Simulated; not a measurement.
## ZnO (P6_3mc): Si_Zn, q = +2

Wanted: the geometry of Si_Zn at charge +2 in ZnO (P6_3mc), and the states that it brings. We take a cell of 72 host atoms with 1 Zn taken out and 1 Si put in.

Program: an electronic-structure code. Level of theory: plane-wave PAW DFT, PBE; relaxation and single points of a defect supercell at fixed charge in a uniform background. Results are calculated unless marked as measured.

## Step 1: The starting structure

The cell holds 72 atoms: 35 Zn, 36 O and 1 Si. Cell: a = 9.840 Å, b = 9.840 Å, c = 10.588 Å, α = 90.0°, β = 90.0°, γ = 120.0°. It derives from ZnO (space group P6_3mc). Nearest the centre at fractional (0.444, 0.556, 0.001): Si34 at 0.00 Å, O16 at 2.00 Å, O48 at 2.00 Å, O40 at 2.00 Å, O35 at 2.01 Å, Zn13 at 3.25 Å, Zn45 at 3.25 Å, Zn9 at 3.25 Å. The cell carries charge +2.

Structure file:

```xyz
72
Lattice="9.8399 0.0000 0.0000 -4.9199 8.5216 0.0000 0.0000 0.0000 10.5879" Properties=species:S:1:pos:R:3 pbc="T T T"
Zn    1.6400    0.9468    2.6547
Zn    0.0000    1.8937    0.0077
O     0.0000    1.8937    2.0146
O     1.6400    0.9468    4.6616
Zn    1.6400    0.9468    7.9487
Zn    0.0000    1.8937    5.3017
O     0.0000    1.8937    7.3085
O     1.6400    0.9468    9.9555
Zn    0.0000    3.7874    2.6547
Zn   -1.6400    4.7342    0.0077
O    -1.6400    4.7342    2.0146
O     0.0000    3.7874    4.6616
Zn    0.0000    3.7874    7.9487
Zn   -1.6400    4.7342    5.3017
O    -1.6400    4.7342    7.3085
O     0.0000    3.7874    9.9555
Zn   -1.6400    6.6279    2.6547
Zn   -3.2800    7.5747    0.0077
O    -3.2800    7.5747    2.0146
O    -1.6400    6.6279    4.6616
Zn   -1.6400    6.6279    7.9487
Zn   -3.2800    7.5747    5.3017
O    -3.2800    7.5747    7.3085
O    -1.6400    6.6279    9.9555
Zn    4.9199    0.9468    2.6547
Zn    3.2800    1.8937    0.0077
O     3.2800    1.8937    2.0146
O     4.9199    0.9468    4.6616
Zn    4.9199    0.9468    7.9487
Zn    3.2800    1.8937    5.3017
O     3.2800    1.8937    7.3085
O     4.9199    0.9468    9.9555
Zn    3.2800    3.7874    2.6547
Si    1.6400    4.7342    0.0077
O     1.6400    4.7342    2.0146
O     3.2800    3.7874    4.6616
Zn    3.2800    3.7874    7.9487
Zn    1.6400    4.7342    5.3017
O     1.6400    4.7342    7.3085
O     3.2800    3.7874    9.9555
Zn    1.6400    6.6279    2.6547
Zn    0.0000    7.5747    0.0077
O     0.0000    7.5747    2.0146
O     1.6400    6.6279    4.6616
Zn    1.6400    6.6279    7.9487
Zn    0.0000    7.5747    5.3017
O     0.0000    7.5747    7.3085
O     1.6400    6.6279    9.9555
Zn    8.1999    0.9468    2.6547
Zn    6.5599    1.8937    0.0077
O     6.5599    1.8937    2.0146
O     8.1999    0.9468    4.6616
Zn    8.1999    0.9468    7.9487
Zn    6.5599    1.8937    5.3017
O     6.5599    1.8937    7.3085
O     8.1999    0.9468    9.9555
Zn    6.5599    3.7874    2.6547
Zn    4.9199    4.7342    0.0077
O     4.9199    4.7342    2.0146
O     6.5599    3.7874    4.6616
Zn    6.5599    3.7874    7.9487
Zn    4.9199    4.7342    5.3017
O     4.9199    4.7342    7.3085
O     6.5599    3.7874    9.9555
Zn    4.9199    6.6279    2.6547
Zn    3.2800    7.5747    0.0077
O     3.2800    7.5747    2.0146
O     4.9199    6.6279    4.6616
Zn    4.9199    6.6279    7.9487
Zn    3.2800    7.5747    5.3017
O     3.2800    7.5747    7.3085
O     4.9199    6.6279    9.9555
```

Known beforehand: the electronic dielectric constant, (5.21, 5.21, 5.27), and the static one, (10.46, 10.46, 11.47), from a response run on this crystal (DFPT, PBE) at that run's own cell.

The cell's shortest repeat is 9.8 Å.

## Step 2: Relaxing the atoms, PBE

Each atom starts 0.03 Å or so off its site in a random direction: a symmetric start keeps its symmetry, and would miss off-centre moves and Jahn–Teller distortions. Forces are taken at the zone centre alone. The cell holds 2 electrons fewer than the neutral one, with a uniform background that keeps it neutral on the whole.

File qp2.relax_smeared/input.yaml:

```yaml
crystal:
  lattice:
    - [3.27996292, 0.0, 0.0]
    - [-1.63998146, 2.84053121, 0.0]
    - [0.0, 0.0, 5.29396839]
  atoms:
    - { symbol: Zn, position: [0.66666667, 0.33333333, 0.50145862] }
    - { symbol: Zn, position: [0.33333333, 0.66666667, 0.00145862] }
    - { symbol: O, position: [0.33333333, 0.66666667, 0.38054138] }
    - { symbol: O, position: [0.66666667, 0.33333333, 0.88054138] }
  supercell: [3, 3, 2]
  defects: [{ substitution: { at: 33, symbol: Si } }]
total_charge: 2
basis:
  ecutwfc: 420
  xc_grid: 2
hamiltonian:
  xc: pbe
  pseudopotentials: { kind: paw, paw: { folder: soft_1 } }
kpoints:
  mp_grid: { grid: [1, 1, 1] }
scf:
  occupations: { method: fermi_dirac, width: 0.01 }
  max_iter: 60
output:
  forces: true
  charged_corrections:
    epsilon: [5.21, 5.21, 5.27]
    static_epsilon: [10.46, 10.46, 11.47]
relax:
  f_tol: 0.008
  max_steps: 80
  random_displacement: { amplitude: 0.03, seed: 5 }
checkpoint:
  write: "../qp2.relax_smeared.run"
  compress: false
  write_wavefunctions: true
  write_every: 100000
```

Run with:

```console
dft run input.yaml --threads 4 --pin off --max-ram 7536MiB --backend cpu --events-out ev --progress --plain --runs-dir out
```

Numbers of over 12 decimals in the logs are rounded to 6 here.

Output:

```text
[... repeated set-up lines and file paths are left out, and long positions are rounded to six places ...]
Engine: dft, aarch64-unknown-linux-gnu
Pseudopotentials: kind: paw
Pseudopotential: Zn, paw, valence charge 12, recommended cutoff 420 eV (normal), soft_1/Zn.paw
Pseudopotential: O, paw, valence charge 6, recommended cutoff 420 eV (normal), soft_1/O.paw
Pseudopotential: Si, paw, valence charge 4, recommended cutoff 420 eV (normal), soft_1/Si.paw
Functional definition: PBE
  parameter kappa = 0.804
  parameter beta = 0.066725
  exchange = pbe_x(kappa = kappa, mu = beta*pi^2/3)
  correlation = pbe_c(beta = beta)
Crystal: 72 atoms, lattice volume = 887.815 Å³
Basis set: ecut = 420 eV, 17399 PW (Γ), exchange–correlation on 144×144×144 points (8 copies of the dense FFT grid, shifted against one another)
Bands: 391, of which v1, the nominal top of the filled ones, is band 319 counted from 1 (318 counted from 0)
Symmetry: 1 space group operations
k-points: 1
Non-local potential: Zn, projectors of the file, l = 0: 2, l = 1: 2, l = 2: 3, l = 3: 1
Non-local potential: O, projectors of the file, l = 0: 2, l = 1: 2, l = 2: 1
Non-local potential: Si, projectors of the file, l = 0: 2, l = 1: 2, l = 2: 1
PAW form: soft (Blöchl's): semilocal exchange-correlation on the pseudo side does not see the compensation charge
PAW one-centre angular grid: Zn, 590 points (default); XC on 64 Gauss nodes
PAW one-centre angular grid: O, 110 points (default); XC on 64 Gauss nodes
PAW one-centre angular grid: Si, 110 points (default); XC on 64 Gauss nodes
Initial density: superposition of atomic densities (chi_scale 0.1, normalization cell, long waves kept (reshape's long-wave potential 0.26 eV rms))
Initial wavefunctions: pseudopotential atomic-orbital guess
Functional: x = pbe(κ = 0.804, μ = 0.219515), c = pbe(β = 0.066725)
SCF iter   1: F=—  HF=-137283.043903 eV  |F-HF|=—  |Δ(HF+E_count)|=         —  Δρ=1.23e-1  dr2=8.49e1  ethr=3.10e-3  ⟨swp⟩=6.0  Hψ=1549  notcnv=0  defer=51
preconditioner: auto → Resta (q_TF=auto, 2.582 Å⁻¹)  ε∞=6.3  [insulator: Δε(μ)=1.179 eV  Ē_g=13.736 eV  σ=0.010 eV  W_gap=1.00  n_scr=242 (ndim 8)  ℏωp=31.5 eV  f_vac=0.001  D(μ)=0.00/eV (n_scr^D=0)  ε∞_Penn≈6.3]
SCF iter   2: F=—  HF=-137259.868776 eV  |F-HF|=—  |Δ(HF+E_count)|=    2.32e1  Δρ=2.72e-2  dr2=1.14e1  ethr=3.10e-3  ⟨swp⟩=3.0  Hψ=741  notcnv=0  defer=68
SCF iter   3: F=—  HF=-137256.097923 eV  |F-HF|=—  |Δ(HF+E_count)|=    3.77e0  Δρ=2.02e-2  dr2=6.06e0  ethr=1.79e-3  ⟨swp⟩=2.0  Hψ=717  notcnv=0  defer=68
SCF iter   4: F=—  HF=-137255.253920 eV  |F-HF|=—  |Δ(HF+E_count)|=   8.44e-1  Δρ=1.04e-2  dr2=9.44e-1  ethr=9.51e-4  ⟨swp⟩=3.0  Hψ=992  notcnv=0  defer=66
SCF iter   5: F=—  HF=-137255.291858 eV  |F-HF|=—  |Δ(HF+E_count)|=   3.79e-2  Δρ=3.70e-3  dr2=8.46e-2  ethr=1.48e-4  ⟨swp⟩=3.0  Hψ=733  notcnv=0  defer=66
SCF iter   6: F=—  HF=-137255.287214 eV  |F-HF|=—  |Δ(HF+E_count)|=   4.64e-3  Δρ=1.70e-3  dr2=2.60e-2  ethr=1.33e-5  ⟨swp⟩=2.0  Hψ=650  notcnv=0  defer=66
SCF iter   7: F=—  HF=-137255.296776 eV  |F-HF|=—  |Δ(HF+E_count)|=   9.56e-3  Δρ=4.35e-3  dr2=4.20e-1  ethr=4.07e-6  ⟨swp⟩=4.0  Hψ=618  notcnv=0  defer=66  recentre
SCF iter   8: F=—  HF=-137255.287681 eV  |F-HF|=—  |Δ(HF+E_count)|=   9.09e-3  Δρ=6.03e-4  dr2=3.49e-3  ethr=4.07e-6  ⟨swp⟩=3.0  Hψ=333  notcnv=0  defer=66
SCF iter   9: F=—  HF=-137255.288640 eV  |F-HF|=—  |Δ(HF+E_count)|=   9.58e-4  Δρ=6.09e-4  dr2=9.58e-3  ethr=5.48e-7  ⟨swp⟩=2.0  Hψ=614  notcnv=0  defer=66
SCF iter  10: F=—  HF=-137255.288773 eV  |F-HF|=—  |Δ(HF+E_count)|=   1.33e-4  Δρ=4.74e-4  dr2=5.64e-3  ethr=5.48e-7  ⟨swp⟩=2.0  Hψ=326  notcnv=0  defer=66
SCF iter  11: F=—  HF=-137255.288643 eV  |F-HF|=—  |Δ(HF+E_count)|=   1.30e-4  Δρ=1.98e-4  dr2=8.94e-4  ethr=5.48e-7  ⟨swp⟩=1.0  Hψ=325  notcnv=0  defer=66
SCF iter  12: F=—  HF=-137255.289606 eV  |F-HF|=—  |Δ(HF+E_count)|=   9.63e-4  Δρ=6.45e-5  dr2=1.03e-4  ethr=1.40e-7  ⟨swp⟩=1.0  Hψ=391  notcnv=0  defer=66
SCF iter  13: F=—  HF=-137255.289603 eV  |F-HF|=—  |Δ(HF+E_count)|=   3.02e-6  Δρ=8.27e-6  dr2=2.00e-6  ethr=1.61e-8  ⟨swp⟩=1.0  Hψ=325  notcnv=0  defer=66
SCF iter  14: F=-137255.289603 eV  HF=-137255.289603 eV  |F-HF|=1.46e-7  |Δ(HF+E_count)|=   4.52e-8  Δρ=4.16e-6  dr2=2.08e-7  ethr=2.51e-10  ⟨swp⟩=4.0  Hψ=1009  notcnv=0
SCF 1 converged in 14 iterations: F = -137255.289603 eV  dr2 = 2.08e-7
  greatest PAW one-centre occupation: 0.988 electrons in one spin orbital (limit 2), on the Zn atom at site 57 (counted from 0), in its partial waves of l = 2
relax step   1: F+E_penalty+E_count = -137255.28960268 eV  Δ(F+E_penalty+E_count) = +0.000e0 eV  max|allowed force component| = 4.216e0 eV/Å  Δτ_max = 0.0000 Å  (14 SCF iters, dr2 threshold 1.60e-6 eV, accepted)
[... the SCF cycles and remarks between the steps are left out from here to the last step ...]
relax step   2: F+E_penalty+E_count = -137257.80851953 eV  Δ(F+E_penalty+E_count) = -2.519e0 eV  max|allowed force component| = 3.965e0 eV/Å  Δτ_max = 0.1390 Å  (7 SCF iters, dr2 threshold 1.00e-4 eV, accepted)
relax step   3: F+E_penalty+E_count = -137259.72263140 eV  Δ(F+E_penalty+E_count) = -1.914e0 eV  max|allowed force component| = 6.708e-1 eV/Å  Δτ_max = 0.1871 Å  (8 SCF iters, dr2 threshold 1.00e-4 eV, accepted)
relax step   4: F+E_penalty+E_count = -137259.97748632 eV  Δ(F+E_penalty+E_count) = -2.549e-1 eV  max|allowed force component| = 2.852e-1 eV/Å  Δτ_max = 0.1022 Å  (7 SCF iters, dr2 threshold 2.81e-5 eV, accepted)
relax step   5: F+E_penalty+E_count = -137260.03590352 eV  Δ(F+E_penalty+E_count) = -5.842e-2 eV  max|allowed force component| = 7.352e-2 eV/Å  Δτ_max = 0.0295 Å  (7 SCF iters, dr2 threshold 5.08e-6 eV, accepted)
relax step   6: F+E_penalty+E_count = -137260.03818075 eV  Δ(F+E_penalty+E_count) = -2.277e-3 eV  max|allowed force component| = 4.603e-2 eV/Å  Δτ_max = 0.0087 Å  (7 SCF iters, dr2 threshold 3.59e-7 eV, accepted)
relax step   7: F+E_penalty+E_count = -137260.03844956 eV  Δ(F+E_penalty+E_count) = -2.688e-4 eV  max|allowed force component| = 1.609e-2 eV/Å  Δτ_max = 0.0033 Å  (6 SCF iters, dr2 threshold 1.41e-7 eV, accepted)
SCF iter   1: F=—  HF=-137260.037611 eV  |F-HF|=—  |Δ(HF+E_count)|=         —  Δρ=8.41e-5  dr2=2.97e-5  ethr=3.50e-8  ⟨swp⟩=6.0  Hψ=1187  notcnv=0  defer=63
SCF iter   2: F=—  HF=-137260.038474 eV  |F-HF|=—  |Δ(HF+E_count)|=   8.63e-4  Δρ=4.50e-5  dr2=8.80e-6  ethr=4.66e-9  ⟨swp⟩=2.0  Hψ=767  notcnv=0  defer=63
SCF iter   3: F=—  HF=-137260.038471 eV  |F-HF|=—  |Δ(HF+E_count)|=   2.72e-6  Δρ=1.49e-5  dr2=1.31e-6  ethr=1.38e-9  ⟨swp⟩=2.0  Hψ=635  notcnv=0  defer=63
SCF iter   4: F=—  HF=-137260.038471 eV  |F-HF|=—  |Δ(HF+E_count)|=   3.04e-7  Δρ=2.88e-6  dr2=8.80e-8  ethr=2.05e-10  ⟨swp⟩=2.0  Hψ=647  notcnv=0  defer=63
SCF iter   5: F=-137260.038471 eV  HF=-137260.038471 eV  |F-HF|=2.59e-8  |Δ(HF+E_count)|=   1.02e-8  Δρ=1.60e-6  dr2=3.19e-8  ethr=1.00e-11  ⟨swp⟩=4.0  Hψ=1296  notcnv=0
SCF 8 converged in 5 iterations: F = -137260.038471 eV  dr2 = 3.19e-8
relax step   8: F+E_penalty+E_count = -137260.03847085 eV  Δ(F+E_penalty+E_count) = -2.129e-5 eV  max|allowed force component| = 3.786e-3 eV/Å  Δτ_max = 0.0010 Å  (5 SCF iters, accepted)
NSCF: frozen V_eff on 1 k-points
the band table was solved once a step of the walk had ended and its energy, with any forces and stress, was formed, with the checks that follow a solve (1378 applications of the Hamiltonian). They found nothing against the state; [...]
SCF converged after 5 iterations
Free energy (F): -137260.038471 eV
Harris-Foulkes:  -137260.038471 eV  (|F-HF|=2.59e-8)
Internal energy: -137260.038471 eV  (E = F + TS)
E sigma→0 (E₀):  -137260.038471 eV
Fermi energy:    7.049511 eV
--- Per-component energies (eV) ---
  E_band       = 846.143157
  E_kinetic    = 11183.248476
  E_local      = -79530.904731  (includes V_loc(G=0)·N_el)
  E_nonlocal   = 30790.410692
  E_hartree    = 29925.481763
  E_xc         = -5320.250881
  E_vxc        = -5045.986918  (∫ρ·V_xc dr)
  E_paw        = -72879.188941  (= ΣΔE_a)
  E_vpaw       = -16401.607779  (= ΣTr[D̂ρ^β])
  E_aug_tail   = 0.018242  (compensation charges beyond the density's cutoff)
  E_ewald      = -51428.853091
  E_smearing   = -0.000000  (= −TS)
  E_closure    = -0.000000  (closes the sum)
  E_deformation_potential = 27.098925  (in the stress; not in F)
  Σ components = -137260.038471   (vs F -137260.038471, Δ=0.00e0)
--- Forces (eV/Å), atoms counted from 1 ---
  atom   1  Zn    -0.00008198    -0.00020252     0.00018392
  atom   2  Zn     0.00022390    -0.00020971     0.00002706
  [... 6 atoms left out ...]
  atom   9  Zn     0.00005710     0.00002593    -0.00031301
  [... 3 atoms left out ...]
  atom  13  Zn    -0.00012218    -0.00002524     0.00005332
  [... 2 atoms left out ...]
  atom  16  O     -0.00070126    -0.00030500    -0.00129572
  [... 17 atoms left out ...]
  atom  34  Si    -0.00022712     0.00022579     0.00378438
  atom  35  O     -0.00018532     0.00001490    -0.00173694
  [... 1 atom left out ...]
  atom  37  Zn     0.00008102    -0.00020699     0.00006022
  [... 2 atoms left out ...]
  atom  40  O      0.00082588    -0.00042535    -0.00133753
  atom  41  Zn     0.00021947     0.00005064    -0.00023728
  [... 3 atoms left out ...]
  atom  45  Zn     0.00008569     0.00007741    -0.00002136
  [... 2 atoms left out ...]
  atom  48  O      0.00001972     0.00072257    -0.00118921
  [... 24 atoms left out ...]
  max |Σ_I F_I| component: 9.76e-5 eV/Å
--- Charged-cell corrections in eV (Makov–Payne, q = +2.000 e, ε = [10.460, 10.460, 11.470]) ---
  F (periodic)     = -137260.038471  (uncorrected; the corrections below are reported, never added to it)
  E_corr1          = +0.791978  (monopole, q²α_M/2ε̄L, of the cell on which ε is isotropic)
  F Makov-Payne    = -137259.246493  (F + E_corr1; no measured alignment; for a localised charge, not one spread in a band: unchecked)
  no potential alignment in this run, which stands beside a crystal: run the host's input off dft write-host-input, and read the two finished runs by dft place-levels (neither reads a slab, a wire or a sheet, whose cell leaves a vacuum)
--- Band table (eV) ---
  k-point 0: bands = ["-12.6628", "-11.5151", "-11.5150", "-11.4878", [... 383 left out ...] "15.5094", "15.5119", "15.5737", "15.5737"]
--- Relaxed structure (8 steps of the walk, 8 accepted, 0 SCFs on fresh bases) ---
  F+E_penalty+E_count = -137260.03847085 eV   max|allowed force component| = 3.786e-3 eV/Å
  atoms:
    - { symbol: Zn, position: [0.221523, 0.109685, 0.253093] }
    - { symbol: Zn, position: [0.109593, 0.215481, 0.002514] }
    [... 6 atoms left out ...]
    - { symbol: Zn, position: [0.215247, 0.440881, 0.249920] }
    [... 3 atoms left out ...]
    - { symbol: Zn, position: [0.224443, 0.445480, 0.745592] }
    [... 2 atoms left out ...]
    - { symbol: O, position: [0.257880, 0.462197, 0.949586] }
    [... 17 atoms left out ...]
    - { symbol: Si, position: [0.444413, 0.555465, 0.001158] }
    - { symbol: O, position: [0.444416, 0.555466, 0.159684] }
    [... 1 atom left out ...]
    - { symbol: Zn, position: [0.554401, 0.445488, 0.745592] }
    [... 2 atoms left out ...]
    - { symbol: O, position: [0.537678, 0.462200, 0.949585] }
    - { symbol: Zn, position: [0.558988, 0.784628, 0.249916] }
    [... 3 atoms left out ...]
    - { symbol: Zn, position: [0.554396, 0.775441, 0.745596] }
    [... 2 atoms left out ...]
    - { symbol: O, position: [0.537676, 0.741998, 0.949585] }
    [... 24 atoms left out ...]
```

Elapsed: 2.2 min, on 4 threads of Arm Neoverse N1, shared host; peak memory 1.4 GiB; 8.4 min of CPU time.

Relaxation path:

```tsv
step	energy less that of the first step (eV)	largest force component (eV/Å)
1	0.0000	4.2162
2	-2.5189	3.9649
3	-4.4330	0.6708
4	-4.6879	0.2852
5	-4.7463	0.0735
6	-4.7486	0.0460
7	-4.7488	0.0161
8	-4.7489	0.0038
```

The atoms that moved most (Å, from the sites as typed, ahead of the random displacement, the mean shift of all atoms taken out):

```tsv
atom	dx	dy	dz	length
O16	0.263	0.152	0.102	0.321
O48	0.000	-0.304	0.102	0.321
O40	-0.263	0.152	0.102	0.321
O35	0.000	0.000	-0.320	0.320
Zn66	0.058	0.013	0.023	0.064
Zn42	-0.058	0.013	0.023	0.064
Zn26	-0.018	-0.057	0.023	0.064
Zn58	0.040	0.044	0.023	0.064
```

The largest force component ends at 0.0038 eV/Å, within the tolerance of 0.008 eV/Å. The energy fell by 4.75 eV, counted from the randomly displaced start.

Neighbours of Si34 at the end:

```tsv
atom	distance (Å)
O35	1.678
O40	1.681
O16	1.681
O48	1.681
Zn41	3.279
Zn33	3.279
Zn9	3.279
Zn37	3.292
Zn45	3.292
Zn13	3.292
Zn26	3.320
Zn2	3.320
Zn58	3.320
Zn10	3.320
Zn66	3.320
Zn42	3.320
```

(Continued in part 2 of 2.)

[Logs are printed without paths, hosts, clocks, repeated set-up lines and the standing remarks that a program may print on its own settings, such as how far it seeks lower states.]

[Hosts, paths, dates, database ids (printed as entryN), source tags and the programs' standing remarks are cut or masked in the printed files.]

[A defect's name tells the site on which it was built; relaxed atoms can leave that site.]

[For some hosts the program warned that the k-mesh of the response run may be too coarse for force constants and the static dielectric constant; such warnings are not shown here.]
